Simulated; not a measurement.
**The complex V_Zn-H in ZnS (F-43m) at charge −1**

Aim: the structure, spin and electronic states of V_Zn-H in ZnS (F-43m) with charge −1. The model is a cell of 54 host atoms with 1 Zn taken out and 1 H put in.

Main program and level: unnamed code; plane-wave PAW DFT, r2SCAN; relaxation and single points of a defect supercell at fixed charge in a uniform background.

### Step 1. Set-up

The cell holds 54 atoms: 26 Zn, 27 S and 1 H. Cell: a = 11.435 Å, b = 11.435 Å, c = 11.435 Å, α = 60.0°, β = 60.0°, γ = 60.0°. It derives from ZnS (space group F-43m). Nearest the centre at fractional (0.667, 0.333, 0.667): H54 at 0.83 Å, S22 at 2.33 Å, S40 at 2.33 Å, S24 at 2.33 Å, S28 at 2.33 Å, Zn43 at 3.81 Å, Zn35 at 3.81 Å, Zn11 at 3.81 Å. The cell carries charge −1.

As a file:

```xyz
54
Lattice="0.0000 8.0855 8.0855 8.0855 0.0000 8.0855 8.0855 8.0855 0.0000" Properties=species:S:1:pos:R:3 pbc="T T T"
Zn    0.0000    0.0000    0.0000
S     4.0427    4.0427    4.0427
Zn    2.6952    2.6952    0.0000
S     6.7379    6.7379    4.0427
Zn    5.3903    5.3903    0.0000
S     9.4331    9.4331    4.0427
Zn    2.6952    0.0000    2.6952
S     6.7379    4.0427    6.7379
Zn    5.3903    2.6952    2.6952
S     9.4331    6.7379    6.7379
Zn    8.0855    5.3903    2.6952
S    12.1282    9.4331    6.7379
Zn    5.3903    0.0000    5.3903
S     9.4331    4.0427    9.4331
Zn    8.0855    2.6952    5.3903
S    12.1282    6.7379    9.4331
Zn   10.7806    5.3903    5.3903
S    14.8234    9.4331    9.4331
Zn    0.0000    2.6952    2.6952
S     4.0427    6.7379    6.7379
Zn    2.6952    5.3903    2.6952
S     6.7379    9.4331    6.7379
Zn    5.3903    8.0855    2.6952
S     9.4331   12.1282    6.7379
Zn    2.6952    2.6952    5.3903
S     6.7379    6.7379    9.4331
Zn    5.3903    5.3903    5.3903
S     9.4331    9.4331    9.4331
Zn    8.0855    8.0855    5.3903
S    12.1282   12.1282    9.4331
Zn    5.3903    2.6952    8.0855
S     9.4331    6.7379   12.1282
Zn    8.0855    5.3903    8.0855
S    12.1282    9.4331   12.1282
Zn   10.7806    8.0855    8.0855
S    14.8234   12.1282   12.1282
Zn    0.0000    5.3903    5.3903
S     4.0427    9.4331    9.4331
Zn    2.6952    8.0855    5.3903
S     6.7379   12.1282    9.4331
Zn    5.3903   10.7806    5.3903
S     9.4331   14.8234    9.4331
Zn    2.6952    5.3903    8.0855
S     6.7379    9.4331   12.1282
Zn    5.3903    8.0855    8.0855
S     9.4331   12.1282   12.1282
S    12.1282   14.8234   12.1282
Zn    5.3903    5.3903   10.7806
S     9.4331    9.4331   14.8234
Zn    8.0855    8.0855   10.7806
S    12.1282   12.1282   14.8234
Zn   10.7806   10.7806   10.7806
S    14.8234   14.8234   14.8234
H     7.6044   10.2996    7.6044
```

Screening for the image-charge correction: ε∞ = 6.09, ε0 = 9.21, computed on the host (DFPT, PBEsol, on the r2SCAN cell), and a cell off the functional's own equilibrium shifts the ionic part.

The cell's shortest repeat is 11.4 Å.

The total moment is held at 2 μB.

### Step 2. Relaxation, r2SCAN

Each atom starts 0.05 Å or so off its site in a random direction: a symmetric start keeps its symmetry, and would miss off-centre moves and Jahn–Teller distortions. Forces are taken at one point at (¼, ¼, ¼). The cell holds 1 electron more than the neutral one, with a uniform background that keeps it neutral on the whole. The moment is locked at 2 μB to get this spin state; other moments, where tried, are runs of their own.

The input, qm1_M2.relax/input.yaml:

```yaml
crystal:
  lattice:
    - [0.0, 2.69516123, 2.69516123]
    - [2.69516123, 0.0, 2.69516123]
    - [2.69516123, 2.69516123, 0.0]
  atoms:
    - { symbol: Zn, position: [0.0, 0.0, 0.0] }
    - { symbol: S, position: [0.75, 0.75, 0.75] }
  supercell: [3, 3, 3]
  defects:
    - { vacancy: 46 }
    - { interstitial: { symbol: H, position: [0.636917, 0.303584, 0.636917] } }
total_charge: -1
basis:
  ecutwfc: 500
  xc_grid: 2
hamiltonian:
  xc: r2scan
  pseudopotentials: { kind: paw, paw: { folder: soft_1 } }
kpoints:
  mp_grid: { grid: [1, 1, 1], shift: [0.25, 0.25, 0.25] }
magnetization:
  spin_polarized: true
  initial_magnetization: 2
  spin_locking: { lock_magnetization: hard }
scf:
  occupations: { method: fixed }
  max_iter: 100
output:
  forces: true
  charged_corrections:
    epsilon: 6.09
    static_epsilon: 9.21
    defect_position: [0.666667, 0.333333, 0.666667]
relax:
  f_tol: 0.02
  max_steps: 80
  random_displacement: { amplitude: 0.05, seed: 8976 }
checkpoint:
  write: "../qm1_M2.relax.run"
  compress: false
  write_wavefunctions: true
  write_every: 100000
```

The run is started by

```bash
dft run input.yaml --threads 4 --pin off --max-ram 15073MiB --backend cpu --events-out ev --progress --plain --runs-dir out
```

Numbers of over 12 decimals in the logs are rounded to 6 here.

Log:

```text
[... repeated set-up lines and file paths are left out, and long positions are rounded to six places ...]
Warning: This run holds its total moment fixed (magnetization.spin_locking.lock_magnetization: hard) and mixes its density by anderson or broyden (scf.mixing.algorithm, typed or taken by auto). [...]
Engine: dft, aarch64-unknown-linux-gnu
Pseudopotentials: kind: paw
Pseudopotential: Zn, paw, valence charge 12, recommended cutoff 500 eV (meta_gga), soft_1/Zn.paw
Pseudopotential: S, paw, valence charge 6, recommended cutoff 500 eV (meta_gga), soft_1/S.paw
Pseudopotential: H, paw, valence charge 1, recommended cutoff 500 eV (meta_gga), soft_1/H.paw
Functional definition: r2SCAN
  parameter k0 = 0.174
  parameter k1 = 0.065
  parameter a1 = 4.9479
  exchange = r2scan_x(k0 = k0, k1 = k1, a1 = a1)
  correlation = r2scan_c
Crystal: 54 atoms, lattice volume = 1057.178 Å³
Basis set: ecut = 500 eV, 26813 PW (Γ), exchange–correlation on 180×180×180 points (8 copies of the dense FFT grid, shifted against one another)
Bands: 293, of which v1, the nominal top of the filled ones, is band 238 counted from 1 (237 counted from 0)
Symmetry: 1 space group operations
k-points: 1
Non-local potential: Zn, projectors of the file, l = 0: 2, l = 1: 2, l = 2: 3, l = 3: 1
Non-local potential: S, projectors of the file, l = 0: 2, l = 1: 2, l = 2: 1
Non-local potential: H, projectors of the file, l = 0: 2, l = 1: 1
PAW form: soft (Blöchl's): semilocal exchange-correlation on the pseudo side does not see the compensation charge
PAW frozen core: Zn, regenerated for the run's functional (the file was generated under x = pbe(κ = 0.804, μ = 0.219515), c = pbe(β = 0.066725))
PAW frozen core: S, regenerated for the run's functional (the file was generated under x = pbe(κ = 0.804, μ = 0.219515), c = pbe(β = 0.066725))
PAW one-centre angular grid: Zn, 590 points (default); XC on 160 Gauss nodes
PAW one-centre angular grid: S, 302 points (default); XC on 160 Gauss nodes
PAW one-centre angular grid: H, 302 points (default); XC on 160 Gauss nodes
Initial density: superposition of atomic densities (chi_scale 0.1, normalization cell, long waves kept (reshape's long-wave potential 0.15 eV rms))
Starting moments: Σ|m| = 2 μB on 54 of 54 sites
Initial wavefunctions: pseudopotential atomic-orbital guess
Functional: x = r2scan, c = r2scan; τ floored in thin density (d = 2e-4 eV/Å³)
iter 1 solved again at ethr=2.78e-3 eV; its pass at ethr=3.10e-3 eV (dr2=1.32e1 eV) is discarded
SCF iter   1: F=—  HF=-110978.631187 eV  |F-HF|=—  |Δ(HF+E_count)|=         —  Δρ=2.47e-2 (↑2.12e-2 ↓2.47e-2)  dr2=1.33e1  dr2_τ=1.10e-1  dr2_m=1.01e-1  M=2.000 μB ∫|m|=2.001 μB  β_m=1.20  ethr=2.78e-3  ⟨swp⟩=1.0  Hψ=2792  notcnv=0  defer=92
preconditioner: auto → Resta (q_TF=auto, 2.389 Å⁻¹)  ε∞=5.5  [insulator: Δε(μ)=0.037 eV  Ē_g=11.766 eV  n_scr=258 (ndim 8)  ℏωp=24.9 eV  f_vac=0.001  ε∞_Penn≈5.5]
spin=Collinear: Resta preconditioning applied to the charge; magnetization (m = ρ↑ − ρ↓) channel mixes plain (no charge-response kernel on spin).
SCF iter   2: F=—  HF=-110978.227027 eV  |F-HF|=—  |Δ(HF+E_count)|=   4.04e-1  Δρ=1.43e-2 (↑1.43e-2 ↓1.40e-2)  dr2=5.96e0  dr2_τ=1.05e-2  dr2_m=3.75e-3  M=2.000 μB ∫|m|=2.051 μB  β_m=1.20  ethr=2.78e-3  ⟨swp⟩=3.0  Hψ=930  notcnv=0  defer=102  κ⁻¹=1.0e0(r=1)
SCF iter   3: F=—  HF=-110978.172142 eV  |F-HF|=—  |Δ(HF+E_count)|=   5.49e-2  Δρ=5.51e-3 (↑5.42e-3 ↓5.51e-3)  dr2=1.07e0  dr2_τ=3.84e-3  dr2_m=1.11e-2  M=2.000 μB ∫|m|=2.104 μB  β_m=1.20  ethr=1.25e-3  ⟨swp⟩=3.0  Hψ=1114  notcnv=0  defer=105  κ⁻¹=7.4e-2(r=2)
SCF iter   4: F=—  HF=-110978.248534 eV  |F-HF|=—  |Δ(HF+E_count)|=   7.64e-2  Δρ=5.56e-3 (↑2.30e-3 ↓5.56e-3)  dr2=1.03e0  dr2_τ=4.36e-3  dr2_m=5.32e-2  M=2.000 μB ∫|m|=2.073 μB  β_m=1.20  ethr=2.25e-4  ⟨swp⟩=3.0  Hψ=924  notcnv=0  defer=106  κ⁻¹=3.4e-2(r=3)
SCF iter   5: F=—  HF=-110978.256102 eV  |F-HF|=—  |Δ(HF+E_count)|=   7.57e-3  Δρ=5.48e-3 (↑2.32e-3 ↓5.48e-3)  dr2=1.04e0  dr2_τ=4.08e-3  dr2_m=4.92e-2  M=2.000 μB ∫|m|=2.071 μB  β_m=1.20  ethr=2.17e-4  ⟨swp⟩=1.0  Hψ=488  notcnv=0  defer=105  κ⁻¹=2.3e-4(r=4)
SCF iter   6: F=—  HF=-110978.232492 eV  |F-HF|=—  |Δ(HF+E_count)|=   2.36e-2  Δρ=4.91e-3 (↑2.18e-3 ↓4.91e-3)  dr2=8.26e-1  dr2_τ=2.93e-3  dr2_m=3.77e-2  M=2.000 μB ∫|m|=2.058 μB  β_m=1.20  ethr=2.17e-4  ⟨swp⟩=2.0  Hψ=490  notcnv=0  defer=105  κ⁻¹=9.6e-5(r=5)
SCF iter   7: F=—  HF=-110978.205741 eV  |F-HF|=—  |Δ(HF+E_count)|=   2.68e-2  Δρ=3.70e-3 (↑1.72e-3 ↓3.70e-3)  dr2=3.82e-1  dr2_τ=2.37e-3  dr2_m=2.69e-2  M=2.000 μB ∫|m|=2.046 μB  β_m=1.20  ethr=1.74e-4  ⟨swp⟩=2.5  Hψ=921  notcnv=0  defer=106  κ⁻¹=4.8e-5(r=6)
SCF iter   8: F=—  HF=-110978.292504 eV  |F-HF|=—  |Δ(HF+E_count)|=   8.68e-2  Δρ=7.21e-3 (↑9.87e-4 ↓7.21e-3)  dr2=1.35e0  dr2_τ=9.19e-3  dr2_m=1.28e-1  M=2.000 μB ∫|m|=2.073 μB  β_m=1.20  ethr=8.03e-5  ⟨swp⟩=3.5  Hψ=1164  notcnv=0  defer=106  κ⁻¹=3.2e-5(r=7)
SCF iter   9: F=—  HF=-110978.259879 eV  |F-HF|=—  |Δ(HF+E_count)|=   3.26e-2  Δρ=4.12e-3 (↑9.48e-4 ↓4.12e-3)  dr2=4.36e-1  dr2_τ=2.82e-3  dr2_m=3.97e-2  M=2.000 μB ∫|m|=2.053 μB  β_m=1.20  ethr=8.03e-5  ⟨swp⟩=3.0  Hψ=1292  notcnv=0  defer=106  κ⁻¹=2.8e-5(r=8)
SCF iter  10: F=—  HF=-110978.256398 eV  |F-HF|=—  |Δ(HF+E_count)|=   3.48e-3  Δρ=3.18e-3 (↑8.27e-4 ↓3.18e-3)  dr2=2.70e-1  dr2_τ=1.66e-3  dr2_m=2.28e-2  M=2.000 μB ∫|m|=2.051 μB  β_m=1.20  ethr=8.03e-5  ⟨swp⟩=2.0  Hψ=705  notcnv=0  defer=105  κ⁻¹=4.7e-5(r=8)
SCF iter  11: F=—  HF=-110978.246353 eV  |F-HF|=—  |Δ(HF+E_count)|=   1.00e-2  Δρ=1.95e-3 (↑5.42e-4 ↓1.95e-3)  dr2=9.63e-2  dr2_τ=5.69e-4  dr2_m=8.78e-3  M=2.000 μB ∫|m|=2.047 μB  β_m=1.20  ethr=5.68e-5  ⟨swp⟩=2.5  Hψ=922  notcnv=0  defer=106  κ⁻¹=5.7e-5(r=8)
SCF iter  12: F=—  HF=-110978.244499 eV  |F-HF|=—  |Δ(HF+E_count)|=   1.85e-3  Δρ=1.09e-3 (↑2.65e-4 ↓1.09e-3)  dr2=3.47e-2  dr2_τ=2.22e-4  dr2_m=2.73e-3  M=2.000 μB ∫|m|=2.056 μB  β_m=1.20  ethr=2.02e-5  ⟨swp⟩=3.5  Hψ=926  notcnv=0  defer=106  κ⁻¹=8.7e-5(r=8)
SCF iter  13: F=—  HF=-110978.244122 eV  |F-HF|=—  |Δ(HF+E_count)|=   3.78e-4  Δρ=9.38e-4 (↑1.71e-4 ↓9.38e-4)  dr2=2.38e-2  dr2_τ=1.28e-4  dr2_m=2.06e-3  M=2.000 μB ∫|m|=2.058 μB  β_m=1.20  ethr=7.28e-6  ⟨swp⟩=2.0  Hψ=921  notcnv=0  defer=106  κ⁻¹=1.4e-4(r=8)
SCF iter  14: F=—  HF=-110978.243408 eV  |F-HF|=—  |Δ(HF+E_count)|=   7.14e-4  Δρ=4.20e-4 (↑1.11e-4 ↓4.20e-4)  dr2=4.55e-3  dr2_τ=2.84e-5  dr2_m=4.85e-4  M=2.000 μB ∫|m|=2.061 μB  β_m=1.20  ethr=5.00e-6  ⟨swp⟩=2.5  Hψ=922  notcnv=0  defer=106  κ⁻¹=1.1e-4(r=8)
[...]
SCF iter  15: F=—  HF=-110979.181211 eV  |F-HF|=—  |Δ(HF+E_count)|=   6.31e-4  Δρ=1.49e-5 (↑1.24e-5 ↓1.49e-5)  dr2=8.38e-6  dr2_τ=3.39e-8  dr2_m=1.68e-7  M=2.000 μB ∫|m|=2.060 μB  β_m=1.20  ethr=7.85e-9  ⟨swp⟩=2.0  Hψ=1034  notcnv=0  defer=100  κ⁻¹=3.7e-5(r=8)
SCF iter  16: F=—  HF=-110979.181212 eV  |F-HF|=—  |Δ(HF+E_count)|=   1.17e-6  Δρ=1.06e-5 (↑5.46e-6 ↓1.06e-5)  dr2=3.34e-6  dr2_τ=1.71e-8  dr2_m=1.88e-7  M=2.000 μB ∫|m|=2.060 μB  β_m=1.20  ethr=1.76e-9  ⟨swp⟩=2.0  Hψ=931  notcnv=0  defer=100  κ⁻¹=1.1e-5(r=8)
SCF iter  17: F=—  HF=-110979.181212 eV  |F-HF|=—  |Δ(HF+E_count)|=   2.71e-8  Δρ=3.99e-6 (↑3.13e-6 ↓3.99e-6)  dr2=6.10e-7  dr2_τ=3.61e-9  dr2_m=2.22e-8  M=2.000 μB ∫|m|=2.060 μB  β_m=1.20  ethr=7.01e-10  ⟨swp⟩=2.0  Hψ=939  notcnv=0  defer=100  κ⁻¹=4.1e-6(r=8)
SCF iter  18: F=—  HF=-110979.181212 eV  |F-HF|=—  |Δ(HF+E_count)|=   7.82e-8  Δρ=2.09e-6 (↑1.61e-6 ↓2.09e-6)  dr2=1.25e-7  dr2_τ=1.01e-9  dr2_m=1.03e-8  M=2.000 μB ∫|m|=2.060 μB  β_m=1.20  ethr=1.28e-10  ⟨swp⟩=2.5  Hψ=965  notcnv=0  defer=100  κ⁻¹=3.4e-5(r=8)
SCF iter  19: F=—  HF=-110979.181212 eV  |F-HF|=—  |Δ(HF+E_count)|=   4.96e-8  Δρ=1.97e-6 (↑8.48e-7 ↓1.97e-6)  dr2=1.01e-7  dr2_τ=7.76e-10  dr2_m=9.38e-9  M=2.000 μB ∫|m|=2.060 μB  β_m=1.20  ethr=2.10e-11  ⟨swp⟩=4.0  Hψ=1971  notcnv=0  κ⁻¹=1.0e-5(r=8)
SCF iter  20: F=-110979.181212 eV  HF=-110979.181212 eV  |F-HF|=8.83e-9  |Δ(HF+E_count)|=   7.54e-9  Δρ=5.29e-7 (↑4.97e-7 ↓5.29e-7)  dr2=8.96e-9  dr2_τ=4.48e-11  dr2_m=3.09e-10  M=2.000 μB ∫|m|=2.060 μB  ethr=2.10e-11  ⟨swp⟩=3.5  Hψ=1594  notcnv=0
at 2 of the mixer's solves, the last at iteration 4, it left a direction of its history that read negative out of its fit and stepped the other way along it
SCF 13 converged in 20 iterations: F = -110979.181212 eV  dr2 = 8.96e-9
relax step  13: F+E_penalty+E_count = -110979.18121205 eV  Δ(F+E_penalty+E_count) = -2.444e-4 eV  max|allowed force component| = 4.659e-3 eV/Å  Δτ_max = 0.0111 Å  (20 SCF iters, accepted)
NSCF: frozen V_eff on 1 k-points
the band table was solved once a step of the walk had ended and its energy, with any forces and stress, was formed, with the checks that follow a solve (2586 applications of the Hamiltonian). They found nothing against the state; [...]
iter 1 solved again at ethr=1.88e-12 eV; its pass at ethr=3.10e-3 eV (dr2=8.94e-9 eV) is discarded
SCF iter   1: F=—  HF=-110979.181212 eV  |F-HF|=—  |Δ(HF+E_count)|=         —  Δρ=5.28e-7 (↑4.97e-7 ↓5.28e-7)  dr2=8.95e-9  dr2_τ=4.46e-11  dr2_m=3.09e-10  M=2.000 μB ∫|m|=2.060 μB  β_m=1.20  ethr=1.88e-12  ⟨swp⟩=2.0  Hψ=2101  notcnv=0
SCF iter   2: F=-110979.181212 eV  HF=-110979.181212 eV  |F-HF|=1.19e-9  |Δ(HF+E_count)|=   8.34e-9  Δρ=3.80e-7 (↑3.80e-7 ↓3.75e-7)  dr2=5.82e-9  dr2_τ=2.30e-11  dr2_m=2.90e-11  M=2.000 μB ∫|m|=2.060 μB  ethr=1.88e-12  ⟨swp⟩=2.5  Hψ=1071  notcnv=0
SCF 14 converged in 2 iterations: F = -110979.181212 eV  dr2 = 5.82e-9
NSCF: frozen V_eff on 1 k-points
the band table was solved once a step of the walk had ended and its energy, with any forces and stress, was formed, with the checks that follow a solve (1778 applications of the Hamiltonian). They found nothing against the state; [...]
SCF converged after 2 iterations
Stability not checked: this state was not tested for a lower state beside it, because the mixer in use, unlike msr1, does not test its closes by its own steps (another_mixer; see scf.mixing.algorithm and scf.lower_state_search)
Magnetization: 2.0000 μB (239.0000 up, 237.0000 down)
Absolute magnetization: 2.0752 μB (∫|ρ↑−ρ↓|, with the PAW one-centre terms)
Spin contamination: 0.0025 ħ² per cell (⟨S²⟩ above its minimum at these occupations)
Per-site moments (μB) at R_I (Å): [(0.00891464, 0.959604), (0.040498, 0.959016), (0.00950629, 0.959587), [... 51 left out ...]
Free energy (F): -110979.181212 eV
Harris-Foulkes:  -110979.181212 eV  (|F-HF|=1.19e-9)
Internal energy: -110979.181212 eV  (E = F + TS)
E sigma→0 (E₀):  -110979.181212 eV
Fermi energy:    7.039713 (↑ 8.528778, ↓ 5.507820) eV
--- Per-component energies (eV) ---
  E_band       = -129.559360
  E_kinetic    = 6685.194628
  E_local      = -60128.868438  (includes V_loc(G=0)·N_el)
  E_nonlocal   = 22418.810118
  E_hartree    = 23048.245504
  E_xc         = -4104.188143
  E_vxc        = -3766.992392  (∫ρ·V_xc dr)
  E_paw        = -66485.144716  (= ΣΔE_a)
  E_vpaw       = -11617.764600  (= ΣTr[D̂ρ^β])
  E_aug_tail   = 0.001739  (compensation charges beyond the density's cutoff)
  E_vtau       = 183.567799  (kinetic-family band-sum trace: ∫τ·v_τ [+ j·A + Jᵃ·Aᵃ] dr)
  E_ewald      = -32405.520165
  E_core_change = -7.711740  (= ΣΔE_core)
  E_smearing   = -0.000000  (= −TS)
  E_closure    = -0.000000  (closes the sum)
  E_deformation_potential = -11.722545  (in the stress; not in F)
  Σ components = -110979.181212   (vs F -110979.181212, Δ=0.00e0)
--- Forces (eV/Å), atoms counted from 1 ---
  atom   1  Zn    -0.00069287     0.00206005     0.00075123
  atom   2  S     -0.00175675    -0.00020227     0.00194436
  [... 8 atoms left out ...]
  atom  11  Zn    -0.00118993     0.00077808     0.00070612
  [... 10 atoms left out ...]
  atom  22  S     -0.00225403    -0.00264003    -0.00434779
  [... 1 atom left out ...]
  atom  24  S     -0.00081113    -0.00017941     0.00048141
  atom  25  Zn     0.00090100    -0.00436124    -0.00005504
  [... 2 atoms left out ...]
  atom  28  S      0.00044361    -0.00015651    -0.00000583
  [... 6 atoms left out ...]
  atom  35  Zn    -0.00092080    -0.00148488     0.00466436
  [... 4 atoms left out ...]
  atom  40  S      0.00235157     0.00024551    -0.00316426
  [... 2 atoms left out ...]
  atom  43  Zn     0.00145736     0.00180977     0.00221137
  [... 8 atoms left out ...]
  atom  52  Zn    -0.00174229    -0.00157071    -0.00173390
  [... 1 atom left out ...]
  atom  54  H      0.00223803     0.00118940     0.00283447
  max |Σ_I F_I| component: 7.88e-4 eV/Å
--- Charged-cell corrections in eV (Makov–Payne, q = -1.000 e, ε = 9.210) ---
  F (periodic)     = -110979.181212  (uncorrected; the corrections below are reported, never added to it)
  E_corr1          = +0.221642  (monopole, q²α_M/2εL)
  F Makov-Payne    = -110978.959570  (F + E_corr1; no measured alignment; for a localised charge, not one spread in a band: unchecked)
  no potential alignment in this run, which stands beside a crystal: run the host's input off dft write-host-input, and read the two finished runs by dft place-levels (neither reads a slab, a wire or a sheet, whose cell leaves a vacuum)
--- Band table (eV) ---
  k-point 0 ↑: bands = ["-8.6357", "-8.1995", "-7.8722", "-7.7088", [... 285 left out ...] "12.6861", "12.6897", "12.7840", "12.7912"]
  k-point 0 ↓: bands = ["-8.6050", "-8.1507", "-7.8202", "-7.6554", [... 285 left out ...] "12.7291", "12.7331", "12.8250", "12.8360"]
--- Relaxed structure (13 steps of the walk, 10 accepted, 0 SCFs on fresh bases) ---
  F+E_penalty+E_count = -110979.18121205 eV   max|allowed force component| = 4.659e-3 eV/Å
  atoms:
    - { symbol: Zn, position: [-0.000157, 0.000745, -0.000567] }
    - { symbol: S, position: [0.250706, 0.249389, 0.251799] }
    [... 8 atoms left out ...]
    - { symbol: Zn, position: [-0.004379, 0.329656, 0.663917] }
    [... 10 atoms left out ...]
    - { symbol: S, position: [0.578930, 0.244232, 0.578605] }
    [... 1 atom left out ...]
    - { symbol: S, position: [0.582467, 0.249900, 0.916433] }
    - { symbol: Zn, position: [0.338114, 0.331898, 0.000761] }
    [... 2 atoms left out ...]
    - { symbol: S, position: [0.582249, 0.583485, 0.583650] }
    [... 6 atoms left out ...]
    - { symbol: Zn, position: [0.337470, 0.665944, 0.666947] }
    [... 4 atoms left out ...]
    - { symbol: S, position: [0.906706, 0.252347, 0.586328] }
    [... 2 atoms left out ...]
    - { symbol: Zn, position: [0.665640, 0.330960, -0.003034] }
    [... 8 atoms left out ...]
    - { symbol: Zn, position: [0.665949, 0.662934, 0.665527] }
    [... 1 atom left out ...]
    - { symbol: H, position: [0.631806, 0.289816, 0.625024] }
```

Elapsed: 21 min, on 4 threads of Arm Neoverse V2, shared host; peak memory 4.8 GiB.

Step by step:

| step | energy less that of the first step (eV) | largest force component (eV/Å) |
| --- | --- | --- |
| 1 | 0.0000 | 1.6996 |
| 2 | -0.6829 | 0.8987 |
| 3 | -0.8984 | 0.6776 |
| 4 | -0.9328 | 0.0589 |
| 5 | -0.9328 | 0.0586 |
| 6 | -0.9193 | 0.1525 |
| 7 | -0.9360 | 0.0122 |
| 8 | -0.9361 | 0.0120 |
| 9 | -0.9364 | 0.0129 |
| 10 | -0.9338 | 0.0535 |
| 11 | -0.9367 | 0.0094 |
| 12 | -0.9364 | 0.0228 |
| 13 | -0.9369 | 0.0047 |

Relaxation steps 6, 10, 12 were tried and not accepted.

The atoms that moved most (Å, from the sites as typed, ahead of the random displacement, the mean shift of all atoms taken out):

| atom | dx | dy | dz | length |
| --- | --- | --- | --- | --- |
| H54 | -0.202 | -0.141 | -0.148 | 0.287 |
| S22 | -0.079 | -0.077 | -0.078 | 0.135 |
| Zn29 | 0.085 | -0.045 | -0.047 | 0.107 |
| Zn41 | -0.054 | 0.078 | -0.041 | 0.103 |
| Zn45 | -0.055 | -0.039 | 0.078 | 0.103 |
| Zn11 | -0.047 | -0.061 | -0.061 | 0.098 |
| S40 | 0.049 | -0.060 | -0.057 | 0.096 |
| Zn9 | 0.043 | 0.070 | -0.031 | 0.087 |

The largest force component ends at 0.0047 eV/Å, within the tolerance of 0.02 eV/Å. The energy fell by 0.94 eV, counted from the randomly displaced start.

The atoms nearest to the centre after the run:

| atom | distance (Å) |
| --- | --- |
| H54 | 1.122 |
| S40 | 2.241 |
| S24 | 2.332 |
| S28 | 2.336 |
| S22 | 2.473 |
| Zn11 | 3.725 |
| Zn43 | 3.758 |
| Zn52 | 3.758 |
| Zn9 | 3.761 |
| Zn5 | 3.764 |
| Zn50 | 3.767 |
| Zn37 | 3.774 |
| Zn35 | 3.784 |
| Zn25 | 3.789 |

Neighbours of the added atoms: H54: S22 1.35, S40 2.78, S24 2.91 Å.

[end of part 1 of 2]

[Logs are printed without paths, hosts, clocks, repeated set-up lines and the standing remarks that a program may print on its own settings, such as how far it seeks lower states.]

[Hosts, paths, dates, database ids (printed as entryN), source tags and the programs' standing remarks are cut or masked in the printed files.]

[A defect's name tells the site on which it was built; relaxed atoms can leave that site.]

[For some hosts the program warned that the k-mesh of the response run may be too coarse for force constants and the static dielectric constant; such warnings are not shown here.]
